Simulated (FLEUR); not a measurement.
**LiVS2: parallel and opposed starts**

A self-consistent run ends on one state, which hangs on the start. Several orders of LiVS2 are started in FLEUR and their energies compared.

Method: PBE; all-electron FLAPW, Dirac cores, scalar-relativistic bands, in FLEUR MaX-R8.1.

Report form: the programs' logs are mostly left out.

**1. Set-up**

The structure is trigonal, space group P-3m1 (No. 164). Conventional cell: a = 3.380 Å, b = 3.380 Å, c = 6.138 Å, α = 90.00°, β = 90.00°, γ = 120.00°. Li has 6 S at 2.54 Å nearest. Nearest to V lie 6 S at 2.43 Å. Nearest to S lie 3 V at 2.43 Å and 3 Li at 2.54 Å. Farther neighbours and most contacts between anions are not listed.

Structure file:

```cif
data_structure
_symmetry_space_group_name_H-M 'P-3m1'
_symmetry_Int_Tables_number 164
_cell_length_a 3.3803
_cell_length_b 3.3803
_cell_length_c 6.1381
_cell_angle_alpha 90.000
_cell_angle_beta 90.000
_cell_angle_gamma 120.000
_cell_volume 60.74
loop_
_atom_site_label
_atom_site_type_symbol
_atom_site_symmetry_multiplicity
_atom_site_Wyckoff_symbol
_atom_site_fract_x
_atom_site_fract_y
_atom_site_fract_z
_atom_site_occupancy
Li1 Li 1 b 0.00000 0.00000 0.50000 1
V1 V 1 a 0.00000 0.00000 0.00000 1
S1 S 2 d 0.33333 0.66667 0.23500 1
```

**2. Order 1, typed as ferro +**

The parallel start is the test of whether parallel moments hold.

inpgen writes inp.xml from crystal.txt; cutoffs, mixing, functional, smearing and local orbitals are then set in the file. The k list default-1 (kpts.xml, not shown) is a Γ-centred 8×8×4 mesh; where the ranks do not divide the number of points, some are split in two of half the weight.

File inp.xml:

```
<?xml version="1.0" encoding="UTF-8" standalone="no"?>
<fleurInput fleurInputVersion="0.39">
   <comment>
      LiVS2
   </comment>
   <calculationSetup>
      <cutoffs Kmax="4.24" Gmax="12.7" GmaxXC="12.7" numbands="0"/>
      <scfLoop itmax="90" minDistance="0.00002" maxIterBroyd="15" imix="Anderson" alpha="0.05" precondParam="0.0" spinf="2.0" sdNocoIR="T"/>
      <coreElectrons ctail="T" frcor="F" kcrel="0" coretail_lmax="0"/>
      <xcFunctional name="pbe" relativisticCorrections="F"/>
      <magnetism jspins="2"/>
      <soc l_soc="F" theta="0.0" phi="0.0" spav="F"/>
      <expertModes spex="0" secvar="F"/>
      <geometryOptimization l_f="F" forcealpha="1.0" forcemix="BFGS" epsdisp="0.00001" epsforce="0.00001"/>
      <ldaU l_linMix="F" mixParam="0.05" spinf="1.0"/>
   </calculationSetup>
   <cell>
      <bzIntegration valenceElectrons="26.0" mode="hist" fermiSmearingEnergy="0.00293995">
         <kPointListSelection listName="default-1"/>
         <xi:include xmlns:xi="http://www.w3.org/2001/XInclude" href="kpts.xml"> </xi:include>
      </bzIntegration>
      <xi:include xmlns:xi="http://www.w3.org/2001/XInclude" href="sym.xml"> </xi:include>
      <bulkLattice scale="1.0">
         <bravaisMatrix>
            <row-1>    6.3878412189664822     0.0000000000000000     0.0000000000000000</row-1>
            <row-2>   -3.1939206094926900     5.5320327709778985     0.0000000000000000</row-2>
            <row-3>    0.0000000000000000     0.0000000000000000    11.5993279254072590</row-3>
         </bravaisMatrix>
      </bulkLattice>
   </cell>
   <atomSpecies>
      <species name="Lithium (Li)" element="Li" atomicNumber="3">
         <mtSphere radius="2.8" gridPoints="925" logIncrement="0.011"/>
         <atomicCutoffs lmax="10" lnonsphr="8"/>
         <electronConfig flipSpins="F">
            <coreConfig>(1s1/2)</coreConfig>
            <valenceConfig>(2s1/2)</valenceConfig>
            <stateOccupation state="(2s1/2)" spinUp="0.500000" spinDown="0.500000"/>
         </electronConfig>
         <energyParameters s="2" p="2" d="3" f="4"/>
      </species>
      <species name="Vanadium (2.002" element="V" atomicNumber="23">
         <mtSphere radius="2.71" gridPoints="895" logIncrement="0.014"/>
         <atomicCutoffs lmax="10" lnonsphr="8"/>
         <electronConfig flipSpins="F">
            <coreConfig>(1s1/2) (2s1/2) (2p1/2) (2p3/2)</coreConfig>
            <valenceConfig>(3s1/2) (3p1/2) (3p3/2) (4s1/2) (3d3/2) (3d5/2)</valenceConfig>
            <stateOccupation state="(3d3/2)" spinUp="0.701" spinDown="0.499"/>
            <stateOccupation state="(3d5/2)" spinUp="1.8" spinDown="0.0"/>
         </electronConfig>
         <energyParameters s="4" p="4" d="3" f="4"/>
         <lo type="SCLO" l="0" n="3" eDeriv="0"/>
         <lo type="SCLO" l="1" n="3" eDeriv="0"/>
      </species>
      <species name="Sulfur (S)" element="S" atomicNumber="16">
         <mtSphere radius="1.77" gridPoints="585" logIncrement="0.02"/>
         <atomicCutoffs lmax="6" lnonsphr="4"/>
         <electronConfig flipSpins="F">
            <coreConfig>(1s1/2) (2s1/2) (2p1/2) (2p3/2)</coreConfig>
            <valenceConfig>(3s1/2) (3p1/2) (3p3/2)</valenceConfig>
            <stateOccupation state="(3p1/2)" spinUp="0.666667" spinDown="0.666667"/>
            <stateOccupation state="(3p3/2)" spinUp="1.333333" spinDown="1.333333"/>
         </electronConfig>
         <energyParameters s="3" p="3" d="3" f="4"/>
      </species>
   </atomSpecies>
   <atomGroups>
      <atomGroup species="Lithium (Li)">
         <relPos label="                   1">.0000000000 .0000000000 1.000/2.000</relPos>
         <force calculate="T" relaxXYZ="TTT"/>
      </atomGroup>
      <atomGroup species="Vanadium (2.002">
         <relPos label="                   2">.0000000000 .0000000000 .0000000000</relPos>
         <force calculate="T" relaxXYZ="TTT"/>
      </atomGroup>
      <atomGroup species="Sulfur (S)">
         <relPos label="                   3">1.000/3.000 -1.000/3.000 .2350000000</relPos>
         <relPos label="                   4">-1.000/3.000 1.000/3.000 -.2350000000</relPos>
         <force calculate="T" relaxXYZ="TTT"/>
      </atomGroup>
   </atomGroups>
   <output dos="F" band="F" slice="F">
      <bandDOS minEnergy="-.5*Htr" maxEnergy="0.5*Htr" sigma="0.015" storeEVData="T"/>
      <plotting iplot="0" polar="F">
         <plot TwoD="T" vec1="  1.0  0.0  0.0" vec2="  0.0  1.0  0.0" vec3="  0.0  0.0  1.0" zero="  0.0  0.0  0.0" file="plot"/>
      </plotting>
      <moessbauerParams electricFieldGradient="F" isomerShift="F" coreHyperfine="F" valenceHyperfine="F"/>
   </output>
</fleurInput>
```

File crystal.txt:

```
LiVS2
&input film=F cartesian=F /
3.38029999999  0.00000000000  0.00000000000
-1.69015000000  2.92742567241  0.00000000000
0.00000000000  0.00000000000  6.13810000000
1.8897261246
1.0 1.0 1.0

4
3 0.00000000000  0.00000000000  0.50000000000
23 0.00000000000  0.00000000000  0.00000000000 : 2.002
16 0.33333333333  0.66666666667  0.23500000000
16 0.66666666667  0.33333333333  0.76500000000

&kpt div1=8 div2=8 div3=4 gamma=T /
```

Launch:

```
OMP_NUM_THREADS=1 inpgen -f crystal.txt > inpgen.log  # inp.xml is then edited as shown
OMP_NUM_THREADS=1 mpirun -n 4 fleur_MPI > fleur.log
```

The job ended after 40 s (4 MPI ranks of Intel Xeon 6975P-C (Granite Rapids), shared host; peak memory 0.37 GiB).

Spin moment in the muffin-tin sphere by atom:

```csv
atom,spin moment in the muffin-tin sphere (μB)
Li1,0.02
V2,1.68
S3,-0.01
S4,-0.01
```

Numbers from this step:

```yaml
free_energy: -47766.8349 eV
program_s_band_gap_on_this_mesh_in_a_metal_only_a_level_spacing: 0.001810 eV
magnetization: 1.785 μB
final_state: ferromagnetic
```

After 27 cycles the largest moment stands at 1.68 μB.

**3. Order 2, typed as antiferro q=(0,1/2,0) +-**

Reversing part of the moments tests the sign of the couplings between them.

The cell is doubled to 8 atoms to hold this order. The mesh is halved along the doubled vector, so that both cells sample the same points. The k list default-1 (kpts.xml, not shown) is a Γ-centred 8×4×4 mesh.

Edit inp.xml of step 2 so:

```diff
@@ -17,3 +17,3 @@
    <cell>
-      <bzIntegration valenceElectrons="26.0" mode="hist" fermiSmearingEnergy="0.00293995">
+      <bzIntegration valenceElectrons="52.0" mode="hist" fermiSmearingEnergy="0.00293995">
          <kPointListSelection listName="default-1"/>
@@ -24,4 +24,4 @@
          <bravaisMatrix>
-            <row-1>    6.3878412189664822     0.0000000000000000     0.0000000000000000</row-1>
-            <row-2>   -3.1939206094926900     5.5320327709778985     0.0000000000000000</row-2>
+            <row-1>    6.3878412189853799     0.0000000000000000     0.0000000000000000</row-1>
+            <row-2>   -6.3878412189853799    11.0640655419180014     0.0000000000000000</row-2>
             <row-3>    0.0000000000000000     0.0000000000000000    11.5993279254072590</row-3>
@@ -54,2 +54,15 @@
       </species>
+      <species name="Vanadium (-2.002" element="V" atomicNumber="23">
+         <mtSphere radius="2.71" gridPoints="895" logIncrement="0.014"/>
+         <atomicCutoffs lmax="10" lnonsphr="8"/>
+         <electronConfig flipSpins="F">
+            <coreConfig>(1s1/2) (2s1/2) (2p1/2) (2p3/2)</coreConfig>
+            <valenceConfig>(3s1/2) (3p1/2) (3p3/2) (4s1/2) (3d3/2) (3d5/2)</valenceConfig>
+            <stateOccupation state="(3d3/2)" spinUp="0.499" spinDown="0.701"/>
+            <stateOccupation state="(3d5/2)" spinUp="0.0" spinDown="1.8"/>
+         </electronConfig>
+         <energyParameters s="4" p="4" d="3" f="4"/>
+         <lo type="SCLO" l="0" n="3" eDeriv="0"/>
+         <lo type="SCLO" l="1" n="3" eDeriv="0"/>
+      </species>
       <species name="Sulfur (S)" element="S" atomicNumber="16">
@@ -71,4 +84,12 @@
       </atomGroup>
+      <atomGroup species="Lithium (Li)">
+         <relPos label="                   2">.0000000000 1.000/2.000 1.000/2.000</relPos>
+         <force calculate="T" relaxXYZ="TTT"/>
+      </atomGroup>
       <atomGroup species="Vanadium (2.002">
-         <relPos label="                   2">.0000000000 .0000000000 .0000000000</relPos>
+         <relPos label="                   3">.0000000000 .0000000000 .0000000000</relPos>
+         <force calculate="T" relaxXYZ="TTT"/>
+      </atomGroup>
+      <atomGroup species="Vanadium (-2.002">
+         <relPos label="                   4">.0000000000 1.000/2.000 .0000000000</relPos>
          <force calculate="T" relaxXYZ="TTT"/>
@@ -76,4 +97,9 @@
       <atomGroup species="Sulfur (S)">
-         <relPos label="                   3">1.000/3.000 -1.000/3.000 .2350000000</relPos>
-         <relPos label="                   4">-1.000/3.000 1.000/3.000 -.2350000000</relPos>
+         <relPos label="                   5">1.000/3.000 1.000/3.000 .2350000000</relPos>
+         <relPos label="                   8">-1.000/3.000 -1.000/3.000 -.2350000000</relPos>
+         <force calculate="T" relaxXYZ="TTT"/>
+      </atomGroup>
+      <atomGroup species="Sulfur (S)">
+         <relPos label="                   6">1.000/3.000 -1.000/6.000 .2350000000</relPos>
+         <relPos label="                   7">-1.000/3.000 1.000/6.000 -.2350000000</relPos>
          <force calculate="T" relaxXYZ="TTT"/>
```

File crystal.txt:

```
LiVS2
&input film=F cartesian=F /
3.38030000000  0.00000000000  0.00000000000
-3.38030000000  5.85485134480  0.00000000000
0.00000000000  0.00000000000  6.13810000000
1.8897261246
1.0 1.0 1.0

8
3 0.00000000000  0.00000000000  0.50000000000
3 0.00000000000  0.50000000000  0.50000000000
23 0.00000000000  0.00000000000  0.00000000000 : 2.002
23 0.00000000000  0.50000000000  0.00000000000 : -2.002
16 0.33333333340  0.33333333340  0.23500000000
16 0.33333333335  0.83333333335  0.23500000000
16 0.66666666665  0.16666666665  0.76500000000
16 0.66666666660  0.66666666660  0.76500000000

&kpt div1=8 div2=4 div3=4 gamma=T /
```

Elapsed: 6.4 min, on 4 MPI ranks; peak memory 1 GiB; 26 min of CPU time.

Spin moment in the muffin-tin sphere by atom:

```csv
atom,spin moment in the muffin-tin sphere (μB)
Li1,0.00
Li2,0.00
V3,1.56
V4,-1.56
S5,0.00
S6,0.00
S7,0.00
S8,0.00
```

Numbers from this step:

* free energy: -95533.8811 eV
* program's band gap on this mesh (in a metal only a level spacing): 3.21e-8 eV
* magnetization: 0 μB
* final state: antiferromagnetic

It lies 106 meV a seeded atom under the first start, and its largest moment is 1.56 μB against 1.68 μB.

**4. Run 3 (antiferro q=(0,0,1/2) +-)**

An opposed order shows whether neighbours prefer unlike signs.

This order needs a doubled cell of 8 atoms. The mesh is halved along the doubled vector, so that both cells sample the same points. The k list default-1 (kpts.xml, not shown) is a Γ-centred 8×8×2 mesh.

Edit inp.xml of step 3 so:

```diff
@@ -24,5 +24,5 @@
          <bravaisMatrix>
-            <row-1>    6.3878412189853799     0.0000000000000000     0.0000000000000000</row-1>
-            <row-2>   -6.3878412189853799    11.0640655419180014     0.0000000000000000</row-2>
-            <row-3>    0.0000000000000000     0.0000000000000000    11.5993279254072590</row-3>
+            <row-1>    6.3878412189664822     0.0000000000000000     0.0000000000000000</row-1>
+            <row-2>   -3.1939206094926900     5.5320327709778985     0.0000000000000000</row-2>
+            <row-3>    0.0000000000000000     0.0000000000000000    23.1986558508145180</row-3>
          </bravaisMatrix>
@@ -81,7 +81,4 @@
       <atomGroup species="Lithium (Li)">
-         <relPos label="                   1">.0000000000 .0000000000 1.000/2.000</relPos>
-         <force calculate="T" relaxXYZ="TTT"/>
-      </atomGroup>
-      <atomGroup species="Lithium (Li)">
-         <relPos label="                   2">.0000000000 1.000/2.000 1.000/2.000</relPos>
+         <relPos label="                   1">.0000000000 .0000000000 1.000/4.000</relPos>
+         <relPos label="                   2">.0000000000 .0000000000 -1.000/4.000</relPos>
          <force calculate="T" relaxXYZ="TTT"/>
@@ -93,3 +90,3 @@
       <atomGroup species="Vanadium (-2.002">
-         <relPos label="                   4">.0000000000 1.000/2.000 .0000000000</relPos>
+         <relPos label="                   4">.0000000000 .0000000000 1.000/2.000</relPos>
          <force calculate="T" relaxXYZ="TTT"/>
@@ -97,4 +94,4 @@
       <atomGroup species="Sulfur (S)">
-         <relPos label="                   5">1.000/3.000 1.000/3.000 .2350000000</relPos>
-         <relPos label="                   8">-1.000/3.000 -1.000/3.000 -.2350000000</relPos>
+         <relPos label="                   5">1.000/3.000 -1.000/3.000 .1175000000</relPos>
+         <relPos label="                   8">-1.000/3.000 1.000/3.000 -.1175000000</relPos>
          <force calculate="T" relaxXYZ="TTT"/>
@@ -102,4 +99,4 @@
       <atomGroup species="Sulfur (S)">
-         <relPos label="                   6">1.000/3.000 -1.000/6.000 .2350000000</relPos>
-         <relPos label="                   7">-1.000/3.000 1.000/6.000 -.2350000000</relPos>
+         <relPos label="                   6">1.000/3.000 -1.000/3.000 -.3825000000</relPos>
+         <relPos label="                   7">-1.000/3.000 1.000/3.000 .3825000000</relPos>
          <force calculate="T" relaxXYZ="TTT"/>
```

File crystal.txt:

```
LiVS2
&input film=F cartesian=F /
3.38029999999  0.00000000000  0.00000000000
-1.69015000000  2.92742567241  0.00000000000
0.00000000000  0.00000000000  12.27620000000
1.8897261246
1.0 1.0 1.0

8
3 0.00000000000  0.00000000000  0.25000000000
3 0.00000000000  0.00000000000  0.75000000000
23 0.00000000000  0.00000000000  0.00000000000 : 2.002
23 0.00000000000  0.00000000000  0.50000000000 : -2.002
16 0.33333333333  0.66666666667  0.11750000000
16 0.33333333333  0.66666666667  0.61750000000
16 0.66666666667  0.33333333333  0.38250000000
16 0.66666666667  0.33333333333  0.88250000000

&kpt div1=8 div2=8 div3=2 gamma=T /
```

Run time: 2 min. Hardware: 4 MPI ranks; peak memory 0.64 GiB; 8 min of CPU time.

Spin moment in the muffin-tin sphere by atom:

| atom | spin moment in the muffin-tin sphere (μB) |
| --- | --- |
| Li1 | 0.00 |
| Li2 | 0.00 |
| V3 | 1.60 |
| V4 | -1.60 |
| S5 | -0.01 |
| S6 | 0.01 |
| S7 | 0.01 |
| S8 | -0.01 |

Read from the output:

```yaml
free_energy: -95533.6618 eV
program_s_band_gap_on_this_mesh_in_a_metal_only_a_level_spacing: 0.001715 eV
magnetization: 0 μB
final_state: antiferromagnetic
```

It lies 4.06 meV a seeded atom over the first start, and its largest moment is 1.60 μB against 1.68 μB.

**5. Run 4 (antiferro q=(0,1/2,1/2) +-)**

Another pattern of signs weighs the neighbour shells otherwise.

The cell is doubled to 8 atoms to hold this order. Its mesh is not equivalent to the first one. The k list default-1 (kpts.xml, not shown) is a Γ-centred 8×4×4 mesh.

Edit inp.xml of step 4 so:

```diff
@@ -24,5 +24,5 @@
          <bravaisMatrix>
-            <row-1>    6.3878412189664822     0.0000000000000000     0.0000000000000000</row-1>
-            <row-2>   -3.1939206094926900     5.5320327709778985     0.0000000000000000</row-2>
-            <row-3>    0.0000000000000000     0.0000000000000000    23.1986558508145180</row-3>
+            <row-1>    6.3878412189853799     0.0000000000000000     0.0000000000000000</row-1>
+            <row-2>   -6.3878412189853799    11.0640655419180014     0.0000000000000000</row-2>
+            <row-3>   -3.1939206094926900     5.5320327709590007    11.5993279254072590</row-3>
          </bravaisMatrix>
@@ -81,4 +81,4 @@
       <atomGroup species="Lithium (Li)">
-         <relPos label="                   1">.0000000000 .0000000000 1.000/4.000</relPos>
-         <relPos label="                   2">.0000000000 .0000000000 -1.000/4.000</relPos>
+         <relPos label="                   1">.0000000000 -1.000/4.000 1.000/2.000</relPos>
+         <relPos label="                   2">.0000000000 1.000/4.000 1.000/2.000</relPos>
          <force calculate="T" relaxXYZ="TTT"/>
@@ -90,3 +90,3 @@
       <atomGroup species="Vanadium (-2.002">
-         <relPos label="                   4">.0000000000 .0000000000 1.000/2.000</relPos>
+         <relPos label="                   4">.0000000000 1.000/2.000 .0000000000</relPos>
          <force calculate="T" relaxXYZ="TTT"/>
@@ -94,4 +94,4 @@
       <atomGroup species="Sulfur (S)">
-         <relPos label="                   5">1.000/3.000 -1.000/3.000 .1175000000</relPos>
-         <relPos label="                   8">-1.000/3.000 1.000/3.000 -.1175000000</relPos>
+         <relPos label="                   5">1.000/3.000 .2158333334 .2350000000</relPos>
+         <relPos label="                   7">-1.000/3.000 -.2158333334 -.2350000000</relPos>
          <force calculate="T" relaxXYZ="TTT"/>
@@ -99,4 +99,4 @@
       <atomGroup species="Sulfur (S)">
-         <relPos label="                   6">1.000/3.000 -1.000/3.000 -.3825000000</relPos>
-         <relPos label="                   7">-1.000/3.000 1.000/3.000 .3825000000</relPos>
+         <relPos label="                   6">1.000/3.000 -.2841666666 .2350000000</relPos>
+         <relPos label="                   8">-1.000/3.000 .2841666666 -.2350000000</relPos>
          <force calculate="T" relaxXYZ="TTT"/>
```

File crystal.txt:

```
LiVS2
&input film=F cartesian=F /
3.38030000000  0.00000000000  0.00000000000
-3.38030000000  5.85485134480  0.00000000000
-1.69015000000  2.92742567240  6.13810000000
1.8897261246
1.0 1.0 1.0

8
3 0.00000000000  0.75000000000  0.50000000000
3 0.00000000000  0.25000000000  0.50000000000
23 0.00000000000  0.00000000000  0.00000000000 : 2.002
23 0.00000000000  0.50000000000  0.00000000000 : -2.002
16 0.33333333340  0.21583333340  0.23500000000
16 0.33333333340  0.71583333340  0.23500000000
16 0.66666666660  0.78416666660  0.76500000000
16 0.66666666660  0.28416666660  0.76500000000

&kpt div1=8 div2=4 div3=4 gamma=T /
```

The job ended after 6.5 min (4 MPI ranks; peak memory 1.1 GiB; 26 min of CPU time).

This step gave:

```yaml
free_energy: -95533.8740 eV
program_s_band_gap_on_this_mesh_in_a_metal_only_a_level_spacing: 0.004770 eV
magnetization: 0 μB
final_state: antiferromagnetic
largest_moment: 1.556 μB
```

It lies 102 meV a seeded atom under the first start, and its largest moment is 1.56 μB against 1.68 μB.

[end of part 1 of 2]

[Logs and program files are shortened in this print: banners, set-up blocks, solver, clock and traceback lines can be left out without a mark of their own.]

[Logs are printed without paths, hosts, clocks, repeated set-up lines and the standing remarks that a program may print on its own settings, such as how far it seeks lower states.]

[Hosts, paths, dates, database ids (printed as entryN), source tags and the programs' standing remarks are cut or masked in the printed files.]

[Where a cell is said to come from a database of computed structures, the database is the Materials Project.]
